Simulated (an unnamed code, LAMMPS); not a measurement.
**Amorphous trans-polyacetylene (as short chains C16H20) at 250 K (72 atoms): cheaper and dearer calculations compared**

One fixed geometry of amorphous trans-polyacetylene (as short chains C16H20) at 250 K (72 atoms) is solved on a ladder of settings. A setting counts as converged where the r.m.s. difference of forces stays under 1 % of the r.m.s. force.

Method: Kohn-Sham DFT, PBE+D3(BJ), PAW (set soft_2), plane waves, in the unnamed code.

In doubt: Bader basins on short bonds can need a finer grid (step 3), which bears on Bader charges.

### Step 1. The structure

The cell holds 72 atoms: 32 C and 40 H. Cell: a = 8.686 Å, b = 8.686 Å, c = 8.686 Å, α = 90.0°, β = 90.0°, γ = 90.0°. 2 trans-polyacetylene chains of 7 units with methyl end groups placed at random, at 1.08 g/cm³; overlaps pushed apart, then 20 ps at 800 K with MMFF94 bonds, angles, torsions, charges and radii (Halgren, J. Comput. Chem. 17, 490 (1996)) in harmonic and 12-6 forms. Snapshot after 30 ps at 250 K and fixed volume.

What the set-up can't give: The network of contacts between molecules at the start is that of the classical potential that made the cell, and needn't be the one that DFT or experiment would give. The density was typed from a rule of thumb and may lie off the real one at this temperature.

### Step 2. Making the structure

A classical potential makes the cell, at a small fraction of what the same run would cost in DFT.

This step: classical MD, MMFF94 bonds, angles, torsions, charges and radii (Halgren, J. Comput. Chem. 17, 490 (1996)) in harmonic and 12-6 forms; charges of ions scaled by 0.8 (LAMMPS 22 Jul 2025 - Update 4).

Contents of in.lmp:

```
# amorphous trans-polyacetylene
units real
atom_style full
boundary p p p
bond_style harmonic
angle_style harmonic
dihedral_style opls
improper_style harmonic
special_bonds lj 0 0 0.5 coul 0 0 0.75
read_data data.lmp
neigh_modify delay 0 every 1 check yes one 4000
comm_modify cutoff 12.0
timestep 0.5
thermo_style custom step time temp pe press density
thermo_modify norm yes
# push overlapping molecules apart
pair_style soft 2.6
pair_coeff * * 0.0
variable a equal ramp(1,60)
fix ad all adapt 1 pair soft a * * v_a
velocity all create 800 515965 mom yes dist gaussian
fix lim all nve/limit 0.03
fix lan all langevin 800 800 50 515966 zero yes
thermo 1000
run 3000 post no
unfix ad
pair_style lj/cut/coul/long 7.8
pair_modify mix arithmetic tail yes
pair_coeff 1 1 0.0678 3.3680   # C
pair_coeff 2 2 0.0678 3.5860   # C
pair_coeff 3 3 0.0216 2.5400   # H
kspace_style pppm 1.0e-4
thermo 100
minimize 1e-5 1e-3 300 3000
# [... 15 lines left out ...]
compute msd all msd com yes
thermo 7500
fix md all nvt temp 250 250 100
run 30000 post no
print "== T250: mean square displacement over the hold $(c_msd[4]:%.2f) A^2"
unfix md
uncompute msd
write_dump all custom T250.dump id type xs ys zs modify sort id
```

Command:

```sh
$ lmp -in in.lmp -log none -nocite
```

Numbers of over 12 decimals in the logs are rounded to 6 here.

What it wrote:

```text
LAMMPS (22 Jul 2025 - Update 4)
Reading data file ...
  orthogonal box = (0 0 0) to (8.68621 8.68621 8.68621)
  72 atoms
  orthogonal box = (0 0 0) to (8.68621 8.68621 8.68621)
  70 bonds
  108 angles
  128 dihedrals
  28 impropers
WARNING: Bond/angle/dihedral extent > half of periodic box length
   Step          Time           Temp          PotEng         Press         Density
         0   0              800            0.32315567    -2910.9357      1.0759986
      1000   500            635.21553      2.8521547      51226.413      1.0759986
      2000   1000           588.55166      2.8476568      73059.931      1.0759986
      3000   1500           569.1316       2.6308697      67160.698      1.0759986
WARNING: Bond/angle/dihedral extent > half of periodic box length
PPPM initialization ...
  G vector (1/distance) = 0.32253018
  grid = 5 5 5
  estimated relative force accuracy = 1.3123155e-05
WARNING: Bond/angle/dihedral extent > half of periodic box length
   Step          Time           Temp          PotEng         Press         Density
      3000   1500           569.1316       2.5855559      56964.463      1.0759986
[... 17 lines left out ...]
WARNING: Bond/angle/dihedral extent > half of periodic box length
   Step          Time           Temp          PotEng         Press         Density
      2000   1000           603.60844      1.7121146      13999.4        1.0759986
[... 5 lines left out ...]
WARNING: Bond/angle/dihedral extent > half of periodic box length
WARNING: Bond/angle/dihedral extent > half of periodic box length
   Step          Time           Temp          PotEng         Press         Density
[... 4 lines left out ...]
WARNING: Bond/angle/dihedral extent > half of periodic box length
WARNING: Bond/angle/dihedral extent > half of periodic box length
   Step          Time           Temp          PotEng         Press         Density
[... 2 lines left out ...]
     52500   51500          250.32223      0.56065151     20024.145      1.0759986
     60000   59000          259.71131      0.42413082     25066.293      1.0759986
     67500   66500          221.71608      0.4252827      25021.336      1.0759986
     72000   71000          237.99911      0.358011       28582.49       1.0759986
WARNING: Bond/angle/dihedral extent > half of periodic box length
== T250: mean square displacement over the hold 0.43 A^2
```

The input also reads data.lmp (atoms, bonds and types; not printed here).

### Step 3. Plane-wave single point

This run is the reference for what follows, at a cutoff of 420 eV.

Contents of input.yaml:

```yaml
crystal:
  lattice:
    - [8.68621, 0.0, 0.0]
    - [0.0, 8.68621, 0.0]
    - [0.0, 0.0, 8.68621]
  atoms:
    - { symbol: C, position: [0.84563, 0.42393, 0.52847] }
    - { symbol: C, position: [0.73884, 0.54767, 0.56114] }
    - { symbol: C, position: [0.62806, 0.53839, 0.66448] }
    - { symbol: C, position: [0.5366, 0.6681, 0.69853] }
    - { symbol: C, position: [0.41685, 0.65285, 0.79832] }
    - { symbol: C, position: [0.31259, 0.77497, 0.84277] }
    - { symbol: C, position: [0.16731, 0.73773, 0.87392] }
    - { symbol: C, position: [0.05247, 0.8401, 0.91647] }
    - { symbol: C, position: [0.03196, 0.98531, 0.86667] }
    - { symbol: C, position: [0.92037, 0.0839, 0.93587] }
    - { symbol: C, position: [0.92203, 0.23737, 0.91084] }
    - { symbol: C, position: [0.83294, 0.34534, 0.98989] }
    - { symbol: C, position: [0.82838, 0.49404, 0.95252] }
    - { symbol: C, position: [0.72532, 0.59667, 0.02583] }
    - { symbol: C, position: [0.66469, 0.57338, 0.16286] }
    - { symbol: C, position: [0.57583, 0.69395, 0.23934] }
    - { symbol: H, position: [0.81323, 0.30881, 0.55571] }
    - { symbol: H, position: [0.94815, 0.44622, 0.60275] }
    - { symbol: H, position: [0.88281, 0.43158, 0.40927] }
    - { symbol: H, position: [0.77427, 0.65743, 0.51395] }
    - { symbol: H, position: [0.58997, 0.43083, 0.71766] }
    - { symbol: H, position: [0.56263, 0.77485, 0.64081] }
    - { symbol: H, position: [0.39761, 0.54052, 0.85479] }
    - { symbol: H, position: [0.347, 0.89661, 0.82762] }
    - { symbol: H, position: [0.13618, 0.61496, 0.88124] }
    - { symbol: H, position: [0.97296, 0.80025, 0.00894] }
    - { symbol: H, position: [0.10041, 0.02223, 0.77753] }
    - { symbol: H, position: [0.83824, 0.02876, 0.01484] }
    - { symbol: H, position: [0.0105, 0.28175, 0.83311] }
    - { symbol: H, position: [0.76043, 0.29557, 0.0749] }
    - { symbol: H, position: [0.90456, 0.5406, 0.86083] }
    - { symbol: H, position: [0.71816, 0.70361, 0.96704] }
    - { symbol: H, position: [0.6649, 0.46901, 0.21461] }
    - { symbol: H, position: [0.56247, 0.7858, 0.16193] }
    - { symbol: H, position: [0.6237, 0.72849, 0.35011] }
    - { symbol: H, position: [0.46126, 0.65201, 0.26358] }
    - { symbol: C, position: [0.23384, 0.79962, 0.48512] }
    - { symbol: C, position: [0.10192, 0.87844, 0.40387] }
    - { symbol: C, position: [0.96642, 0.90415, 0.47132] }
    - { symbol: C, position: [0.85478, 0.00017, 0.39617] }
    - { symbol: C, position: [0.72912, 0.04569, 0.47238] }
    - { symbol: C, position: [0.61644, 0.13971, 0.39227] }
    - { symbol: C, position: [0.58362, 0.10959, 0.24634] }
    - { symbol: C, position: [0.47341, 0.1768, 0.14345] }
    - { symbol: C, position: [0.46507, 0.14647, 0.99026] }
    - { symbol: C, position: [0.36288, 0.22818, 0.88602] }
    - { symbol: C, position: [0.37219, 0.19115, 0.73551] }
    - { symbol: C, position: [0.27735, 0.26096, 0.62932] }
    - { symbol: C, position: [0.24619, 0.20292, 0.49103] }
    - { symbol: C, position: [0.16245, 0.29128, 0.38075] }
    - { symbol: C, position: [0.20155, 0.43667, 0.35062] }
    - { symbol: C, position: [0.11364, 0.52148, 0.2206] }
    - { symbol: H, position: [0.20046, 0.69362, 0.54845] }
    - { symbol: H, position: [0.32819, 0.78227, 0.40448] }
    - { symbol: H, position: [0.27969, 0.8795, 0.57042] }
    - { symbol: H, position: [0.11984, 0.92245, 0.2874] }
    - { symbol: H, position: [0.94565, 0.84213, 0.58358] }
    - { symbol: H, position: [0.8939, 0.03691, 0.28391] }
    - { symbol: H, position: [0.70817, 0.01867, 0.59349] }
    - { symbol: H, position: [0.55154, 0.21956, 0.4596] }
    - { symbol: H, position: [0.63872, 0.01746, 0.19753] }
    - { symbol: H, position: [0.39849, 0.26197, 0.19072] }
    - { symbol: H, position: [0.54853, 0.06704, 0.942] }
    - { symbol: H, position: [0.28845, 0.32, 0.9314] }
    - { symbol: H, position: [0.44475, 0.09823, 0.70837] }
    - { symbol: H, position: [0.23234, 0.37101, 0.65981] }
    - { symbol: H, position: [0.28304, 0.09136, 0.4501] }
    - { symbol: H, position: [0.06512, 0.23552, 0.32079] }
    - { symbol: H, position: [0.30026, 0.48956, 0.39872] }
    - { symbol: H, position: [0.03988, 0.61177, 0.26841] }
    - { symbol: H, position: [0.19245, 0.56095, 0.13473] }
    - { symbol: H, position: [0.03317, 0.44751, 0.16681] }
kpoints:
  mp_grid: { grid: [2, 2, 2] }
hamiltonian:
  xc: pbe
  dispersion: d3bj
scf:
  occupations: { method: gaussian, width: 0.05 }
output:
  forces: true
  stress: true
  populations: true
  dos:
    method: { smearing: { sigma: 0.15 } }
    de: 0.1
    projected: { site_lists: { C: [C], H: [H] } }
  eigenvalues: true
  bader: true
  write_density: true
  write_potential: true
  volumetric_format: npy
  elf: true
```

Command:

```sh
$ dft run input.yaml --threads 4 --pin off --max-ram 8192MiB --backend cpu --events-out ev --progress --plain --runs-dir out
```

What it wrote:

```text
Engine: dft, aarch64-unknown-linux-gnu
Pseudopotentials: kind: paw
Pseudopotential: C, paw, valence charge 4, recommended cutoff 420 eV (normal), C.paw
Pseudopotential: H, paw, valence charge 1, recommended cutoff 420 eV (normal), H.paw
Functional definition: PBE
  parameter kappa = 0.804
  parameter beta = 0.066725
  exchange = pbe_x(kappa = kappa, mu = beta*pi^2/3)
  correlation = pbe_c(beta = beta)
Crystal: 72 atoms, lattice volume = 655.377 Å³
Basis set: ecut = 420 eV, 12893 PW (Γ), exchange–correlation on 120×120×120 points (8 copies of the dense FFT grid, shifted against one another)
Bands: 156, of which v1, the nominal top of the filled ones, is band 84 counted from 1 (83 counted from 0)
Symmetry: 1 space group operations
Space group: P1 (ITA 1), of the structure as read, at distance tolerance 8.7e-5 Å
k-points: 8
Non-local potential: C, projectors of the file, l = 0: 2, l = 1: 2, l = 2: 1
Non-local potential: H, projectors of the file, l = 0: 2, l = 1: 1
PAW form: soft (Blöchl's): semilocal exchange-correlation on the pseudo side does not see the compensation charge
PAW one-centre angular grid: C, 110 points (default); XC on 64 Gauss nodes
PAW one-centre angular grid: H, 110 points (default); XC on 64 Gauss nodes
Initial density: superposition of atomic densities (neutral atoms: chi_scale 0, normalization atom), corrected by the library's trained network
Initial wavefunctions: pseudopotential atomic-orbital guess
Functional: x = pbe(κ = 0.804, μ = 0.219515), c = pbe(β = 0.066725)
SCF iter   1: F=—  HF=-8666.833469 eV  |F-HF|=—  |Δ(HF+E_count)|=         —  Δρ=5.47e-3  dr2=2.10e-1  ethr=1.77e-3  ⟨swp⟩=5.5  Hψ=5435  notcnv=0  defer=351
preconditioner: auto → Resta (q_TF=auto, 2.175 Å⁻¹)  ε∞=2.5  [insulator: Δε(μ)=1.512 eV  Ē_g=15.301 eV  σ=0.050 eV  W_gap=1.00  n_scr=122 (ndim 8)  ℏωp=18.8 eV  f_vac=0.125  D(μ)=0.00/eV (n_scr^D=0)  ε∞_Penn≈2.5]
SCF iter   2: F=—  HF=-8666.801583 eV  |F-HF|=—  |Δ(HF+E_count)|=   3.19e-2  Δρ=2.79e-3  dr2=4.28e-2  ethr=1.25e-4  ⟨swp⟩=3.0  Hψ=2119  notcnv=0  defer=544
SCF iter   3: F=—  HF=-8666.804774 eV  |F-HF|=—  |Δ(HF+E_count)|=   3.19e-3  Δρ=1.15e-3  dr2=1.23e-2  ethr=2.55e-5  ⟨swp⟩=2.0  Hψ=1200  notcnv=0  defer=544
SCF iter   4: F=—  HF=-8666.804546 eV  |F-HF|=—  |Δ(HF+E_count)|=   2.27e-4  Δρ=3.49e-4  dr2=9.66e-4  ethr=7.33e-6  ⟨swp⟩=2.0  Hψ=1347  notcnv=0  defer=544
SCF iter   5: F=—  HF=-8666.804881 eV  |F-HF|=—  |Δ(HF+E_count)|=   3.34e-4  Δρ=1.46e-4  dr2=1.96e-4  ethr=5.75e-7  ⟨swp⟩=2.0  Hψ=1352  notcnv=0  defer=544
SCF iter   6: F=—  HF=-8666.804933 eV  |F-HF|=—  |Δ(HF+E_count)|=   5.25e-5  Δρ=5.08e-5  dr2=2.32e-5  ethr=1.17e-7  ⟨swp⟩=2.0  Hψ=1337  notcnv=0  defer=544
SCF iter   7: F=—  HF=-8666.804694 eV  |F-HF|=—  |Δ(HF+E_count)|=   2.39e-4  Δρ=2.16e-5  dr2=3.66e-6  ethr=1.38e-8  ⟨swp⟩=2.0  Hψ=1484  notcnv=0  defer=544
SCF iter   8: F=—  HF=-8666.804696 eV  |F-HF|=—  |Δ(HF+E_count)|=   1.91e-6  Δρ=7.32e-6  dr2=4.03e-7  ethr=2.18e-9  ⟨swp⟩=2.0  Hψ=1265  notcnv=0  defer=544
SCF iter   9: F=-8666.804697 eV  HF=-8666.804697 eV  |F-HF|=2.24e-9  |Δ(HF+E_count)|=   2.22e-7  Δρ=3.33e-6  dr2=8.79e-8  ethr=5.95e-11  ⟨swp⟩=21.2  Hψ=11246  notcnv=0
SCF 1 converged in 9 iterations: F = -8666.804697 eV  dr2 = 8.79e-8
  greatest PAW one-centre occupation: 0.695 electrons in one spin orbital (limit 2), on the C atom at site 46 (counted from 0), in its partial waves of l = 0
SCF converged after 9 iterations
Free energy (F): -8666.804697 eV
Harris-Foulkes:  -8666.804697 eV  (|F-HF|=2.24e-9)
Internal energy: -8666.804697 eV  (E = F + TS)
E sigma→0 (E₀):  -8666.804697 eV
Fermi energy:    2.031496 eV
--- Per-component energies (eV) ---
  E_band       = -1070.537923
  E_kinetic    = 3491.639599
  E_local      = -8477.208140  (includes V_loc(G=0)·N_el)
  E_nonlocal   = 956.841612
  E_hartree    = 2790.864086
  E_xc         = -1902.728745
  E_vxc        = -2372.653433  (∫ρ·V_xc dr)
  E_paw        = -3205.926691  (= ΣΔE_a)
  E_vpaw       = -250.831195  (= ΣTr[D̂ρ^β])
  E_aug_tail   = -0.055859  (compensation charges beyond the density's cutoff)
  E_ewald      = -2315.383090
  E_disp       = -4.847469  (pairwise vdW)
  E_smearing   = -0.000000  (= −TS)
  E_closure    = 0.000000  (closes the sum)
  Σ components = -8666.804697   (vs F -8666.804697, Δ=0.00e0)
--- Forces (eV/Å), atoms counted from 1 ---
  atom   1  C      1.51962705     0.45097999    -0.07064044
  atom   2  C      1.01126357    -0.33668962    -0.14488920
  atom   3  C     -1.28100525     0.00175558     0.09792346
  atom   4  C     -0.92430497    -0.32007690     1.08777599
  atom   5  C      0.14895065     0.82476509     0.35055571
  atom   6  C      1.46792441    -0.27246613    -1.28294380
  atom   7  C     -0.25705212    -1.32119361     0.63434448
  atom   8  C     -1.88079263     0.16787967     1.37979554
  atom   9  C     -1.59539203    -0.57353652     1.68116365
  atom  10  C      0.31245486    -0.67540715    -0.22638579
  atom  11  C      0.87338800     0.12526686    -0.16102194
  atom  12  C      0.31115001    -1.03193337    -0.78146875
  atom  13  C      0.27874525     0.49157230    -0.81203106
  atom  14  C      1.39362656     0.20600741    -0.71105048
[...]
atom  71  H      0.48968995     0.74356089    -0.54640715
  atom  72  H     -0.61055389    -1.07439518    -0.56608245
  max |Σ_I F_I| component: 7.10e-5 eV/Å
--- Stress (GPa, compression-positive) ---
        6.102111      -3.250794      -1.535794
       -3.250793       7.091144       0.777021
       -1.535795       0.777021       4.961484
  P = ⅓ Tr σ = 6.0516 GPa (60.516 kbar)
--- Band table (eV; the first three rows and the last of 8) ---
  k-point 0: bands = ["-15.4366", "-15.2443", "-15.1028", "-14.9560", [... 140 levels ...], "11.8902", "11.9573", "11.9635", "12.0605", "12.1323", "12.1993", "12.3441", "12.4566", "12.5216", "12.5839", "12.6510", "12.7285"]
[...]
--- Löwdin populations: 72 sites ---
  site symbol       q [e]
     0      C      4.4396
     1      C      4.1007
     2      C      4.1253
[...]
71      H      0.8017
  spilling = 0.012099 (of n_electrons = 168.000000)
--- Bader charges: 72 sites ---
  site symbol  charge [e]  shift [e]
     0      C     -0.0259     0.0212
     1      C     -0.0465     0.0114
     2      C     -0.0311     0.0060
[...]
71      H      0.0238     0.0083
  estimated error of the sums over rays = 3.6e-4 e
```

It took 4.3 min on 4 threads of Arm Neoverse V2, shared host; peak memory 2.4 GiB.

Numbers from this run:

- free energy: -8666.8047 eV
- free energy per atom: -120.3723 eV/atom
- SCF cycles: 9
- pressure: 6.052 GPa
- r.m.s. force component: 0.8057 eV/Å
- longest force: 3.367 eV/Å
- Fermi energy: 2.031 eV
- gap (highest filled to lowest empty level): 1.39 eV
- spilling of the projection: 0.0121

The r.m.s. force component of 0.81 eV/Å and the pressure of 6.1 GPa set the scale for the differences below.

### Step 4. Accuracy high

The program's preset is set to high. The cutoff stays at 420 eV, so this doesn't test the plane-wave basis.

input.yaml, the sections that differ from step 3:

```yaml
output:
  forces: true
  stress: true
  populations: true
  dos:
    method: { smearing: { sigma: 0.08 } }
    de: 0.1
    projected: { site_lists: { C: [C], H: [H] } }
  eigenvalues: true
accuracy: high
# crystal, kpoints, hamiltonian, scf: as in step 3
```

What it wrote:

```text
[...]
Crystal: 72 atoms, lattice volume = 655.377 Å³
Basis set: ecut = 420 eV, 12893 PW (Γ), exchange–correlation on 144×144×144 points (8 copies of the dense FFT grid, shifted against one another)
Bands: 156, of which v1, the nominal top of the filled ones, is band 84 counted from 1 (83 counted from 0)
Symmetry: 1 space group operations
[...]
k-points: 8
[...]
SCF iter   1: F=—  HF=-8666.832586 eV  |F-HF|=—  |Δ(HF+E_count)|=         —  Δρ=5.47e-3  dr2=2.10e-1  ethr=1.77e-3  ⟨swp⟩=5.5  Hψ=5435  notcnv=0  defer=351
[...]
SCF iter  11: F=—  HF=-8666.804697 eV  |F-HF|=—  |Δ(HF+E_count)|=   8.09e-9  Δρ=4.19e-7  dr2=1.47e-9  ethr=4.25e-12  ⟨swp⟩=2.0  Hψ=1373  notcnv=0
SCF iter  12: F=-8666.804697 eV  HF=-8666.804697 eV  |F-HF|=2.73e-11  |Δ(HF+E_count)|=  9.95e-10  Δρ=1.51e-7  dr2=1.91e-10  ethr=1.00e-12  ⟨swp⟩=4.8  Hψ=4080  notcnv=0
SCF 1 converged in 12 iterations: F = -8666.804697 eV  dr2 = 1.91e-10
[...]
SCF converged after 12 iterations
Free energy (F): -8666.804697 eV
[...]
Internal energy: -8666.804697 eV  (E = F + TS)
E sigma→0 (E₀):  -8666.804697 eV
Fermi energy:    2.031493 eV
[...]
Σ components = -8666.804697   (vs F -8666.804697, Δ=0.00e0)
--- Forces (eV/Å), atoms counted from 1 ---
  atom   1  C      1.51960892     0.45101777    -0.07062375
  atom   2  C      1.01128154    -0.33667509    -0.14492545
  atom   3  C     -1.28092971     0.00173593     0.09786545
  atom   4  C     -0.92434721    -0.32004239     1.08779294
[...]
atom  72  H     -0.61054381    -1.07438841    -0.56607216
  max |Σ_I F_I| component: 5.71e-6 eV/Å
--- Stress (GPa, compression-positive) ---
        6.102108      -3.250789      -1.535778
       -3.250788       7.091123       0.777010
       -1.535778       0.777010       4.961492
  P = ⅓ Tr σ = 6.0516 GPa (60.516 kbar)
--- Band table (eV; the first three rows and the last of 8) ---
[...]
--- Löwdin populations: 72 sites ---
  site symbol       q [e]
     0      C      4.4396
     1      C      4.1007
     2      C      4.1253
[...]
71      H      0.8017
  spilling = 0.012099 (of n_electrons = 168.000000)
```

It took 25 s on 4 threads; peak memory 2.5 GiB; 99 s of CPU time.

Forces differ from the reference by 0.038 meV/Å r.m.s., 0.0047 % of their size, well within a tolerance of 1 %.

(Part 1 of 3 ends here.)

[Logs are printed without paths, hosts, clocks, repeated set-up lines and the standing remarks that a program may print on its own settings, such as how far it seeks lower states.]

[Hosts, paths, dates, database ids (printed as entryN), source tags and the programs' standing remarks are cut or masked in the printed files.]

[The MMFF94 radii named for the starting cell were scaled by 0.96; in molecules described by MMFF94, hydrogen bound to N, O or S took a small fixed 12-6 site in their place.]
